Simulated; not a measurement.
**Bands by layer and vacuum level of trilayer T-PtS2**

Wanted: the bands by layer, the work function or ionisation potential, and valence spectra of trilayer T-PtS2.

Calculated with an electronic-structure code; DFT, PBE, plane-wave PAW, default files, scalar-relativistic, in the first sound run; inputs show where later runs differ.

### 1. Starting point

Symmetry: P-3m1, No. 164, trigonal system. The conventional cell has a = 3.543 Å, b = 3.543 Å, c = 5.039 Å, α = 90.00°, β = 90.00°, γ = 120.00°. Nearest to Pt lie 6 S at 2.34 Å. S has 3 Pt at 2.34 Å nearest. Farther neighbours and most contacts between anions are not listed.

### 2. The crystal that the slab is cut from

The crystal itself, as given and without relaxation, is the reference for what the surface changes.

Input file input.yaml:

```yaml
crystal:
  lattice:
    - [3.5432, 0.0, 0.0]
    - [-1.7716, 3.0685012107, 0.0]
    - [0.0, 0.0, 5.0388]
  atoms:
    - { symbol: Pt, position: [0.0, 0.0, 0.0] }
    - { symbol: S, position: [0.6666666667, 0.3333333333, 0.773] }
    - { symbol: S, position: [0.3333333333, 0.6666666667, 0.227] }
kpoints:
  mp_grid: { grid: [12, 12, 6] }
scf:
  occupations: { method: fermi_dirac, width: 0.02 }
  n_extra_bands: 12
hamiltonian:
  xc: pbe
  pseudopotentials: { kind: paw }
output:
  forces: true
  stress: true
  efg: { contact_densities: true }
  dos:
    projected: true
    de: 0.05
    e_range: [-30, 12]
    nscf_kmesh: { grid: [12, 12, 8] }
```

Started as:

```console
$ dft run input.yaml --threads 4 --pin off --max-ram 12288MiB --backend cpu --events-out ev --progress --plain --runs-dir out
```

Numbers of over 12 decimals in the logs are rounded to 6 here.

What it wrote:

```text
scf.n_extra_bands = 12 over 15 filled bands (N_el = 30.0): the run solves 27 bands
Pt: output.efg is read without spin–orbit coupling, which moves field gradients at and beside such atoms by some per cent and up to a factor of two; PAW files take it under magnetization.noncollinear and magnetization.spin_orbit
Engine: dft, aarch64-unknown-linux-gnu
Pseudopotentials: kind: paw
Pseudopotential: Pt, paw, valence charge 18, recommended cutoff 420 eV (normal), Pt.paw
Pseudopotential: S, paw, valence charge 6, recommended cutoff 420 eV (normal), S.paw
Functional definition: PBE
  parameter kappa = 0.804
  parameter beta = 0.066725
  exchange = pbe_x(kappa = kappa, mu = beta*pi^2/3)
  correlation = pbe_c(beta = beta)
Crystal: 3 atoms, lattice volume = 54.783 Å³
Basis set: ecut = 420 eV, 1043 PW (Γ), exchange–correlation on 48×48×72 points (8 copies of the dense FFT grid, shifted against one another)
Bands: 27, of which v1, the nominal top of the filled ones, is band 15 counted from 1 (14 counted from 0)
Symmetry: 12 space group operations
Space group: P-3m1 (ITA 164), of the structure as read, at distance tolerance 3.8e-5 Å
k-points: 100 of 864
Non-local potential: Pt, projectors of the file, l = 0: 3, l = 1: 2, l = 2: 2, l = 3: 1
Non-local potential: S, projectors of the file, l = 0: 2, l = 1: 2, l = 2: 2
PAW form: soft (Blöchl's): semilocal exchange-correlation on the pseudo side does not see the compensation charge
PAW one-centre angular grid: Pt, 590 points (default); XC on 64 Gauss nodes
PAW one-centre angular grid: S, 110 points (default); XC on 64 Gauss nodes
Initial density: superposition of atomic densities (neutral atoms: chi_scale 0, normalization atom), corrected by the library's trained network
Initial wavefunctions: pseudopotential atomic-orbital guess
Functional: x = pbe(κ = 0.804, μ = 0.219515), c = pbe(β = 0.066725)
SCF iter   1: F=—  HF=-14328.057934 eV  |F-HF|=—  |Δ(HF+E_count)|=         —  Δρ=3.36e-3  dr2=5.94e-3  ethr=1.77e-3  ⟨swp⟩=6.2  Hψ=13831  notcnv=0  defer=124
preconditioner: auto → Resta (q_TF=auto, 2.468 Å⁻¹)  ε∞=3.5  [insulator: Δε(μ)=0.858 eV  Ē_g=14.801 eV  σ=0.020 eV  W_gap=1.00  n_scr=20 (ndim 8)  ℏωp=23.5 eV  f_vac=0.021  D(μ)=0.00/eV (n_scr^D=0)  ε∞_Penn≈3.5]
SCF iter   2: F=—  HF=-14328.057466 eV  |F-HF|=—  |Δ(HF+E_count)|=   4.69e-4  Δρ=1.67e-3  dr2=1.68e-3  ethr=1.98e-5  ⟨swp⟩=2.1  Hψ=5175  notcnv=0  defer=549
SCF iter   3: F=—  HF=-14328.057605 eV  |F-HF|=—  |Δ(HF+E_count)|=   1.40e-4  Δρ=3.98e-4  dr2=9.67e-5  ethr=5.61e-6  ⟨swp⟩=2.0  Hψ=3732  notcnv=0  defer=549
SCF iter   4: F=—  HF=-14328.057609 eV  |F-HF|=—  |Δ(HF+E_count)|=   3.76e-6  Δρ=1.51e-4  dr2=1.21e-5  ethr=3.22e-7  ⟨swp⟩=2.2  Hψ=2851  notcnv=0  defer=549
SCF iter   5: F=—  HF=-14328.057615 eV  |F-HF|=—  |Δ(HF+E_count)|=   6.33e-6  Δρ=1.17e-4  dr2=9.99e-6  ethr=4.04e-8  ⟨swp⟩=2.4  Hψ=3283  notcnv=0  defer=549
SCF iter   6: F=—  HF=-14328.057614 eV  |F-HF|=—  |Δ(HF+E_count)|=   1.16e-6  Δρ=1.93e-5  dr2=1.99e-7  ethr=3.33e-8  ⟨swp⟩=2.6  Hψ=3197  notcnv=0  defer=549
SCF iter   7: F=-14328.057615 eV  HF=-14328.057615 eV  |F-HF|=8.02e-9  |Δ(HF+E_count)|=   2.70e-7  Δρ=2.68e-6  dr2=2.67e-9  ethr=3.33e-10  ⟨swp⟩=9.4  Hψ=12868  notcnv=0
SCF 1 converged in 7 iterations: F = -14328.057615 eV  dr2 = 2.67e-9
  greatest PAW one-centre occupation: 1.000 electrons in one spin orbital (limit 2), on the Pt atom at site 0 (counted from 0), in its partial waves of l = 0
NSCF: frozen V_eff on 131 k-points
SCF converged after 7 iterations
Free energy (F): -14328.057615 eV
Harris-Foulkes:  -14328.057615 eV  (|F-HF|=8.02e-9)
Internal energy: -14328.057615 eV  (E = F + TS)
E sigma→0 (E₀):  -14328.057615 eV
Fermi energy:    11.437103 eV
--- Per-component energies (eV) ---
  E_band       = -320.279540
  E_kinetic    = 855.116220
  E_local      = -3139.943847  (includes V_loc(G=0)·N_el)
  E_nonlocal   = 255.086775
  E_hartree    = 1243.845269
  E_xc         = -457.839917
  E_vxc        = -480.233255  (∫ρ·V_xc dr)
  E_paw        = -10654.117929  (= ΣΔE_a)
  E_vpaw       = -297.994805  (= ΣTr[D̂ρ^β])
  E_aug_tail   = 0.000189  (compensation charges beyond the density's cutoff)
  E_ewald      = -2430.204375
  E_smearing   = -0.000000  (= −TS)
  E_closure    = 0.000000  (closes the sum)
  Σ components = -14328.057615   (vs F -14328.057615, Δ=0.00e0)
--- Forces (eV/Å), atoms counted from 1 ---
  atom   1  Pt    -0.00000000     0.00000000     0.00000000
  atom   2  S      0.00000000    -0.00000000    -1.25718127
  atom   3  S     -0.00000000     0.00000000     1.25718127
  max |Σ_I F_I| component: 1.62e-17 eV/Å
--- Stress (GPa, compression-positive) ---
       12.182403       0.000000      -0.000000
        0.000000      12.182403       0.000000
       -0.000000       0.000000      10.421289
  P = ⅓ Tr σ = 11.5954 GPa (115.954 kbar)
--- PAW observables at the nuclei: V_zz in 10²¹ V/m², potentials from the cell's mean, atoms counted from 1 ---
  atom   1  Pt V_zz =    +9.423721   η = 0.0000   by run symmetry: allowed
            electrostatic potential = -16112.503698 V   contact ρ = 12084602.664202 e/Å³
  atom   2  S  V_zz =    -7.166915   η = 0.0000   by run symmetry: allowed
            electrostatic potential = -1637.320497 V   contact ρ = 19771.482463 e/Å³
  atom   3  S  V_zz =    -7.166915   η = 0.0000   by run symmetry: allowed
            electrostatic potential = -1637.320497 V   contact ρ = 19771.482463 e/Å³
--- Band table (eV; the first three rows and the last of 100) ---
  k-point 0: bands = [... 11 lower, 9.1794, 9.8213, 9.8213, 10.8437, 13.4286, 13.4286, 15.7402, 16.7294, ... 8 higher]
  k-point 1: bands = [... 11 lower, 9.0833, 9.7728, 9.7728, 10.5938, 13.5421, 13.5421, 15.8136, 17.1783, ... 8 higher]
  k-point 2: bands = [... 11 lower, 8.7508, 9.6799, 9.6799, 10.2016, 13.7784, 13.7784, 16.1516, 17.9512, ... 8 higher]
  k-point 99: bands = [... 11 lower, 7.3996, 7.4161, 9.0895, 9.0895, 13.1946, 13.1946, 18.1961, 18.8821, ... 8 higher]
```

The job ended after 5.1 s (4 threads of Arm Neoverse V1, shared host; peak memory 0.46 GiB).

This step gave:

| Property | Result |
| --- | --- |
| free energy | -14328.0576 eV |
| Fermi energy | 11.44 eV |
| symmetry operations | 12 |
| pressure | 11.60 GPa |
| gap on the k-mesh | 0.8405 eV |
| zero of energy | valence-band maximum |
| share of occupied states in no projected shell | 0.0109 of the occupied states in the window |

The DOS has structure finer than the step of the table below, so its rows give means over 1 eV, whole bins alone (the curve runs from -17.1 to 12.4 eV). Peaks (eV: height): total -13.3: 5.78, -6.4: 5.37, -4.5: 5.61, -3.3: 5.67; S 3p -7.0: 2.33, -6.4: 2.24, -1.2: 2.81, 1.9: 2.82; Pt 5d -7.0: 2.21, -6.4: 3.02, -4.5: 3.23, -3.3: 4.57; S 3s -13.6: 1.61, -13.3: 4.88; Pt 6s -7.0: 0.274, -5.8: 0.257, 5.7: 0.477, 7.1: 0.317.

* holds the states left over by the projection beside any projected weight of its own. Table of DOS by E, zero at the valence-band maximum; means over each step; values in states/eV/cell:

| E (eV) | total | S 3p | Pt 5d | S 3s | Pt 6s | Pt 6p* |
| --- | --- | --- | --- | --- | --- | --- |
| -16 | 0.0183 | 6.1e-4 | 2.5e-4 | 0.0102 | 0.00720 | 7.2e-6 |
| -15 | 0.575 | 0.0334 | 0.0100 | 0.353 | 0.176 | 0.00130 |
| -14 | 1.23 | 0.0584 | 0.118 | 0.913 | 0.139 | 0.00417 |
| -13 | 2.16 | 0.0387 | 0.267 | 1.83 | 0.00582 | 0.00676 |
| -12 | 0.0171 | 7.4e-5 | 5.2e-4 | 0.0164 | 8.3e-7 | 5.1e-5 |
| -11 | 0 | 0 | 0 | 0 | 0 | 0 |
| -10 | 0 | 0 | 0 | 0 | 0 | 0 |
| -9 | 0 | 0 | 0 | 0 | 0 | 0 |
| -8 | 0.205 | 0.108 | 0.0613 | 0.00631 | 0.0271 | 0.00231 |
| -7 | 2.89 | 1.30 | 1.36 | 0.0601 | 0.127 | 0.0321 |
| -6 | 2.65 | 1.23 | 1.17 | 0.130 | 0.0914 | 0.0334 |
| -5 | 2.79 | 1.14 | 1.43 | 0.121 | 0.0588 | 0.0385 |
| -4 | 1.61 | 0.472 | 1.06 | 0.0416 | 0.0107 | 0.0236 |
| -3 | 2.93 | 0.994 | 1.71 | 0.0801 | 0.0939 | 0.0462 |
| -2 | 2.66 | 1.62 | 0.908 | 0.0585 | 0.0196 | 0.0538 |
| -1 | 1.86 | 1.36 | 0.424 | 0.0271 | 0.00687 | 0.0404 |
| 0 | 0.411 | 0.331 | 0.0613 | 0.00803 | 0.00306 | 0.00727 |
| 1 | 0.999 | 0.546 | 0.339 | 0.0656 | 0.00164 | 0.0471 |
| 2 | 2.89 | 1.82 | 0.851 | 0.0872 | 0.00652 | 0.124 |
| 3 | 0.111 | 0.0757 | 0.0321 | 3.5e-4 | 5.4e-5 | 0.00293 |
| 4 | 0 | 0 | 0 | 0 | 0 | 0 |
| 5 | 0.593 | 0.107 | 0.0127 | 0.0141 | 0.137 | 0.323 |
| 6 | 1.62 | 0.257 | 0.0201 | 0.0424 | 0.355 | 0.945 |
| 7 | 1.47 | 0.119 | 0.0137 | 0.0504 | 0.233 | 1.06 |
| 8 | 2.13 | 0.0560 | 0.0142 | 0.0213 | 0.103 | 1.93 |
| 9 | 2.14 | 0.0557 | 0.0149 | 0.0105 | 0.0718 | 1.99 |
| 10 | 2.39 | 0.0538 | 0.0156 | 0.0105 | 0.0820 | 2.23 |
| 11 | 2.36 | 0.0323 | 0.0149 | 0.00548 | 0.0606 | 2.24 |

This run's widths, added to any smearing of the DOS itself: Gaussian 0.2 eV, Lorentzian 0.05 eV. Intensity against binding energy, zero at the valence-band maximum; values in % of the maximum within 13 eV:

| binding energy (eV) | 21.2 eV | 150 eV | 1486.7 eV | 5950 eV |
| --- | --- | --- | --- | --- |
| -1 | 0.227 | 0.290 | 0.141 | 0.126 |
| 0 | 4.56 | 6.98 | 1.50 | 1.02 |
| 1 | 24.8 | 34.1 | 12.0 | 9.85 |
| 2 | 52.8 | 64.2 | 34.2 | 30.8 |
| 3 | 58.1 | 61.4 | 48.9 | 47.1 |
| 4 | 20.8 | 19.6 | 18.9 | 18.2 |
| 5 | 49.7 | 51.3 | 42.5 | 40.7 |
| 6 | 36.3 | 46.0 | 27.0 | 25.4 |
| 7 | 77.0 | 82.9 | 60.7 | 58.2 |
| 8 | 1.15 | 1.38 | 0.868 | 0.835 |
| 9 | 0.243 | 0.314 | 0.221 | 0.211 |
| 10 | 0.129 | 0.222 | 0.149 | 0.143 |
| 11 | 0.0826 | 0.261 | 0.161 | 0.155 |
| 12 | - | 0.682 | 0.388 | 0.371 |
| 13 | - | 68.3 | 38.5 | 36.5 |
| 14 | - | 33.1 | 17.4 | 17.3 |
| 15 | - | 15.1 | 7.56 | 8.33 |
| 16 | - | 0.322 | 0.175 | 0.182 |
| 17 | - | 0.121 | 0.0692 | 0.0690 |

The spectra weight each projected shell by its atomic cross section (Dirac–Hartree–Slater) and angular factor, for linear light with the analyser at 10° from the polarisation. Broadening, on top of any smearing of the DOS itself: a Gaussian of 0.2 eV and a Lorentzian of 0.05 eV plus 0 times the binding energy (full widths), Fermi edge at 77 K. Curves are cut 10 eV under the photon energy, above any shell that the free atom's threshold puts out of reach, or at the lower edge of the window: 11.2 eV at 21.2 eV, 17.1 eV at 150 eV, 17.1 eV at 1486.7 eV and 17.1 eV at 5950 eV. Dipole terms alone, which is rough above 3 keV; no background, satellites or final-state effects.

Share of each shell in the spectrum's area (%), by photon energy:

| shell | 21.2 eV | 150 eV | 1486.7 eV | 5950 eV |
| --- | --- | --- | --- | --- |
| Pt 6s | 0.1 | 0.4 | 1.0 | 2.6 |
| Pt 5d | 53.2 | 19.2 | 73.2 | 78.0 |
| S 3s | 0.0 | 25.3 | 17.9 | 17.6 |
| S 3p | 46.4 | 55.2 | 7.8 | 1.6 |

(Continued in part 2 of 4.)

[Logs are printed without paths, hosts, clocks, repeated set-up lines and the standing remarks that a program may print on its own settings, such as how far it seeks lower states.]

[Hosts, paths, dates, database ids (printed as entryN), source tags and the programs' standing remarks are cut or masked in the printed files.]

[Maps of the electrostatic potential energy from the program leave out the sawtooth potential of an applied field or a dipole correction, so their vacuum need not be flat; work functions include it.]
